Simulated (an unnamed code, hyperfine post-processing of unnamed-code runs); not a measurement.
# From spin density to shift: 7Li in Li2MnF6

A spin-polarised calculation (DFT, PBEsol+U, plane-wave PAW, default files (PAW set soft_2), collinear spin, scalar-relativistic; the unnamed code) with all Mn moments parallel (S = 1.5 each) puts a spin density ρ↑ − ρ↓ of 0.01345 e/Å³, counted along the moments, at one Li nucleus (5 Mn through links of 99° (2) and 133 to 137° (4)). Take g = 2, spin-only moments and Θ = 0 K (a pure Curie law); γ/2π of 7Li is 16.5483 MHz/T.

**Task.** Find the contact field, the hyperfine constant and the contact shift at 330 K and 270 K, supposing that the crystal is a paramagnet with these local moments at both.

1. A spin density ρ_s carries a moment density μB ρ_s, and the contact field is B_c = (2μ₀/3) μB ρ_s. For 1 e/Å³ that is 7.769 T, so B_c = 0.1045 T.

2. With H = A S·I summed over the ions, A = γB_c/(2πS) = 16.5483 × 0.1045 / 1.5 = 1.15 MHz.

3. In a field B0 the paramagnet reaches only a fraction of saturation, M/M_sat = g μB (S + 1) B0 / [3 k_B (T − Θ)]. At 330 K this is 3.3925e-03 per tesla, or 2.39 % at 7.05 T.

4. The shift is that fraction of B_c over B0, so B0 drops out: δ = 0.1045 × 3.3925e-03 × 10⁶ = 355 ppm at 330 K.

5. At 270 K it scales by (330 − Θ)/(270 − Θ) = 1.222, to 433 ppm.

6. The sign says that the spin at the nucleus is parallel to the Mn moments, as where half-filled orbitals delocalise onto the site. Over this level and the 2 others of the session's ladder with the same moment and an open gap (any hybrids aside), the field runs from 0.0943 to 0.113 T. Orbital and pseudocontact parts are not included.

Cost of the run (unnamed code, SCF and fields at the nuclei, PBEsol+U, spin-polarised, Li2MnF6, 27 atoms, k-mesh 3×3×5, cutoff 420 eV): 31 s of wall time on 4 threads of Arm Neoverse V2, shared host.

[Hosts, paths, dates, database ids (printed as entryN), source tags and the programs' standing remarks are cut or masked in the printed files.]
